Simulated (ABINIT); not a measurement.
# Beyond one shot: AlP (P6_3mc), part 3 of 3

Wanted: G0W0 and self-consistent gaps of AlP (P6_3mc), with the cost of the cycles.

ABINIT 10.8.3; LDA and many-body steps on it, plane waves. Known limits of the many-body steps: not at the basis limit; coarse k mesh.

So far. Step 11 (evGW, cycle 1): Against G0W0 in ABINIT (3×3×2 mesh, 83 bands, screening to 106.1 eV, Godby-Needs plasmon pole), the gap moves by +0.275 eV. Step 14 (evGW, cycle 2): Against the cycle before, the gap moves by +0.020 eV.

## 15. Screening, 3×3×2 mesh, 83 bands, screening to 106.1 eV

This step: RPA screening on LDA, plane waves, norm-conserving pseudopotentials.

Contents of run.abi:

```
acell 3*1.0 Angstrom
rprim 
  3.863482788917 0.000000000021 0.000000000000
  -1.931741394477 3.345874242275 0.000000000000
  0.000000000000 0.000000000000 6.341443150000
ntypat 2
znucl 13 15
natom 4
typat 1 1 2 2
xred 
  0.333333333333 0.666666666667 0.000069000000
  0.666666666667 0.333333333333 0.500069000000
  0.333333333333 0.666666666667 0.374931000000
  0.666666666667 0.333333333333 0.874931000000
pp_dirpath "pseudos"
pseudos "Al.upf, P.upf"
ecut 18
ngkpt 3 3 2
nshiftk 1
shiftk 0 0 0
kptopt 1
chksymbreak 0
istwfk *1
occopt 1
irdwfk 1
optdriver 3
nband 83
ecuteps 3.9
inclvkb 2
awtr 1
symchi 1
gwcalctyp 10
mbpt_sciss 1.244 eV
nqptdm 1
qptdm 
  0 0 0
indata_prefix "in"
outdata_prefix "out"
tmpdata_prefix "tmp"
```

Run with:

```console
$ OMP_NUM_THREADS=1 mpirun -n 4 abinit run.abi > log
```

What it wrote:

```text
.Version 10.8.3 of ABINIT. v10.8.2 released Aug 2026.

 Symmetries : space group P6_3 m c (#186); Bravais hP (primitive hexag.)
[... echo of the input left out ...]
== DATASET  1 ==================================================================
-   mpi_nproc: 4, omp_nthreads: 1 (-1 if OMP is not activated)

--- !DatasetInfo
iteration_state: {dtset: 1, }
dimensions: {natom: 4, nkpt: 6, mband: 83, nsppol: 1, nspinor: 1, nspden: 1, mpw: 2040, }
cutoff_energies: {ecut:  18.0, pawecutdg:  -1.0, }
[...]
[... chi0 elements left out ...]
 For q-point:  0.000010 0.000020 0.000030
  dielectric constant =   9.5611
  dielectric constant without local fields =  10.7417

  Average fulfillment of the sum rule on Im[epsilon] for q-point    1 :     82.39  [%]
[... wings left out ...]
== END DATASET(S) ==============================================================
================================================================================

 -outvars: echo values of variables after computation  --------
           etotal      0.0000000000E+00
            nband          83
             nkpt           6
          spgroup         186
 [... the other variables as echoed above ...]

 Calculation completed.
```

Wall time 2.9 s (4 MPI ranks of Arm Neoverse V2, shared host); peak memory 0.11 GiB; 11 s of CPU time.

Numbers from this step:

* ε∞ with local fields, on this mesh, along the program's q direction: 9.561
* the same without local fields: 10.74
* plasma frequency: 16.41 eV
* plane waves in the screening matrix: 197

This screening uses the functional's bands under a rigid shift, the mean opening of the cycle before.

## 16. Screening, 3×3×2 mesh, 83 bands, screening to 106.1 eV

This step: RPA screening on LDA from quasiparticle energies, plane waves, norm-conserving pseudopotentials.

run.abi: that of step 15 with these lines changed.

```diff
@@ -31,7 +31,11 @@
 symchi 1
+irdqps 1
 gwcalctyp 10
-mbpt_sciss 1.244 eV
-nqptdm 1
+nqptdm 5
 qptdm 
-  0 0 0
+  0.3333333333 0.0000000000 0.0000000000
+  0.3333333333 0.3333333333 0.0000000000
+  0.0000000000 0.0000000000 0.5000000000
+  0.3333333333 0.0000000000 0.5000000000
+  0.3333333333 0.3333333333 0.5000000000
 indata_prefix "in"
```

Contents of mrgscr.stdin:

```
2
merged
q0_SCR
out_SCR
1
```

Run with:

```console
$ OMP_NUM_THREADS=1 mpirun -n 4 abinit run.abi > log; mrgscr < mrgscr.stdin
```

What it wrote:

```text
.Version 10.8.3 of ABINIT. v10.8.2 released Aug 2026.

 Symmetries : space group P6_3 m c (#186); Bravais hP (primitive hexag.)
[... echo of the input left out ...]
== DATASET  1 ==================================================================
-   mpi_nproc: 4, omp_nthreads: 1 (-1 if OMP is not activated)

--- !DatasetInfo
iteration_state: {dtset: 1, }
dimensions: {natom: 4, nkpt: 6, mband: 83, nsppol: 1, nspinor: 1, nspden: 1, mpw: 2040, }
cutoff_energies: {ecut:  18.0, pawecutdg:  -1.0, }
[...]
q-point number  1        q = ( 0.333333, 0.000000, 0.000000) [r.l.u.]
--------------------------------------------------------------------------------
[... chi0 elements left out ...]
  Average fulfillment of the sum rule on Im[epsilon] for q-point    2 :     88.55  [%]

--------------------------------------------------------------------------------
  q-point number  2        q = ( 0.333333, 0.333333, 0.000000) [r.l.u.]
--------------------------------------------------------------------------------
[... chi0 elements left out ...]
  Average fulfillment of the sum rule on Im[epsilon] for q-point    3 :     84.79  [%]

 [... 3 further q-points ...]
```

It took 3.4 s on 4 MPI ranks; peak memory 0.37 GiB.

Numbers from this step:

```
plasma frequency                    : 16.41 eV
plane waves in the screening matrix : 197
```

This screening reads the quasiparticle levels of the cycle before.

## 17. evGW, cycle 3

This step: evGW on LDA, plane waves, norm-conserving pseudopotentials.

run.abi: that of step 16 with these lines changed.

```diff
@@ -25,12 +25,10 @@
 irdwfk 1
-optdriver 3
+optdriver 4
 nband 83
-ecuteps 3.9
-inclvkb 2
-awtr 1
-symchi 1
-irdqps 1
 gwcalctyp 10
-nqptdm 5
-qptdm 
+ecutsigx 18
+symsigma 1
+nkptgw 6
+kptgw 
+  0.0000000000 0.0000000000 0.0000000000
   0.3333333333 0.0000000000 0.0000000000
@@ -40,2 +38,13 @@
   0.3333333333 0.3333333333 0.5000000000
+bdgw 
+  1 22
+  1 22
+  1 22
+  1 22
+  1 22
+  1 22
+ecuteps 3.9
+irdscr 1
+ppmodel 1
+irdqps 1
 indata_prefix "in"
```

Run with:

```console
$ OMP_NUM_THREADS=1 mpirun -n 4 abinit run.abi > log
```

What it wrote:

```text
.Version 10.8.3 of ABINIT. v10.8.2 released Aug 2026.

 Symmetries : space group P6_3 m c (#186); Bravais hP (primitive hexag.)
[... echo of the input left out ...]
== DATASET  1 ==================================================================
-   mpi_nproc: 4, omp_nthreads: 1 (-1 if OMP is not activated)

--- !DatasetInfo
iteration_state: {dtset: 1, }
dimensions: {natom: 4, nkpt: 6, mband: 83, nsppol: 1, nspinor: 1, nspden: 1, mpw: 2040, }
cutoff_energies: {ecut:  18.0, pawecutdg:  -1.0, }
[...]
.  kptgw no:  4; Maximum DeltaE = (  -0.054  -0.013) for band index:  1
.  kptgw no:  5; Maximum DeltaE = (  -0.005   0.009) for band index:  1
.  kptgw no:  6; Maximum DeltaE = (  -0.012  -0.003) for band index:  1

== END DATASET(S) ==============================================================
================================================================================

 -outvars: echo values of variables after computation  --------
           etotal      0.0000000000E+00
            nband          83
             nkpt           6
          spgroup         186
 [... the other variables as echoed above ...]

 Calculation completed.
```

Elapsed: 40 s, on 4 MPI ranks; peak memory 0.67 GiB.

Numbers from this step:

```yaml
quasiparticle_gap_on_the_mesh: 3.185 eV
gap_of_the_density_functional_on_the_mesh: 2.102 eV
k_of_the_valence_top: 0, 0, 0
k_of_the_conduction_bottom: 0.3333, 0.3333, 0
least_direct_quasiparticle_gap_on_the_computed_points: 3.485 eV
```

Against the cycle before, the gap moves by +0.000 eV.

## 18. The runs together

Times are wall times on 4 MPI ranks of Arm Neoverse V2, shared host, good to a factor of about two. A run's time includes the screening step that it read.

```csv
run,mesh,bands,screening cutoff (eV),DFT gap (eV),gap on the mesh (eV),direct (eV),ε∞ used,time
G0W0,3×3×2,83,106.1,2.102,2.890,3.169,11.87,8.7 s
"evGW0, cycle 1",3×3×2,83,106.1,2.102,3.106,3.428,11.87,45 s
"evGW0, cycle 2",3×3×2,83,106.1,2.102,3.000,3.289,11.87,45 s
"evGW0, cycle 3",3×3×2,83,106.1,2.102,3.014,3.308,11.87,45 s
"evGW0, cycle 4",3×3×2,83,106.1,2.102,3.011,3.305,11.87,45 s
"evGW, cycle 1",3×3×2,83,106.1,2.102,3.165,3.466,9.85,47 s
"evGW, cycle 2",3×3×2,83,106.1,2.102,3.185,3.484,9.59,47 s
"evGW, cycle 3",3×3×2,83,106.1,2.102,3.185,3.485,9.56,47 s
```

## 19. Results

* G0W0: 2.890 eV
* evGW0, cycle 1: 3.106 eV
* evGW0, cycle 2: 3.000 eV
* evGW0, cycle 3: 3.014 eV
* evGW0, cycle 4: 3.011 eV
* evGW, cycle 1: 3.165 eV
* evGW, cycle 2: 3.185 eV
* evGW, cycle 3: 3.185 eV
* known limits: not at the basis limit; coarse k mesh

In words: Only the bands that the input lists are updated; the others, empty or deep, keep the functional's energies or take a rigid shift. The evGW loop starts from the last levels of evGW0, so its cycles and time come on top of those. evGW0 ends at 3.01 eV, +0.12 eV from G0W0, after 4 cycles that took 2.7 min beside the first screening; the last moved the gap by 0.003 eV. evGW ends at 3.18 eV, +0.29 eV from G0W0, after 3 cycles that took 2.3 min beside the first screening; the last moved the gap by 0.000 eV. The first cycle of evGW0 takes the full correction, without the factor Z, so it overshoots the one-shot value. Bands and cutoff are finite, so the gap is not at the basis limit. The miss can reach some tenths of an eV and take either sign; the mesh is an error of its own. A denser mesh or path gives a starting gap of 1.81 eV: the GW mesh misses a band edge, so its gaps are not the fundamental one. The 3×3×2 mesh is coarse for this cell, which bears on the long-range parts of exchange and screening. In the updated screening the q = 0 part is built from Kohn-Sham bands under a rigid shift, the other q from the quasiparticle levels.

[Paths, hosts, dates, memory and timing lines, banners, echoed tables and standing remarks are left out of the program output.]

[Logs are printed without paths, hosts, clocks, repeated set-up lines and the standing remarks that a program may print on its own settings, such as how far it seeks lower states.]

[Runs of the session that timed out or met a known fault of the program may be left out.]

[Hosts, paths, dates, database ids (printed as entryN), source tags and the programs' standing remarks are cut or masked in the printed files.]

[G0W0 gaps are taken among the corrected bands and points alone; a level outside them can change the order at an edge.]

[Where the unnamed code stands beside ABINIT at settings called matched, ABINIT's density can come from a denser mesh and the files from another edition; pairs whose starting gaps differed by over 0.03 eV were left out, so agreement reads better than it is.]
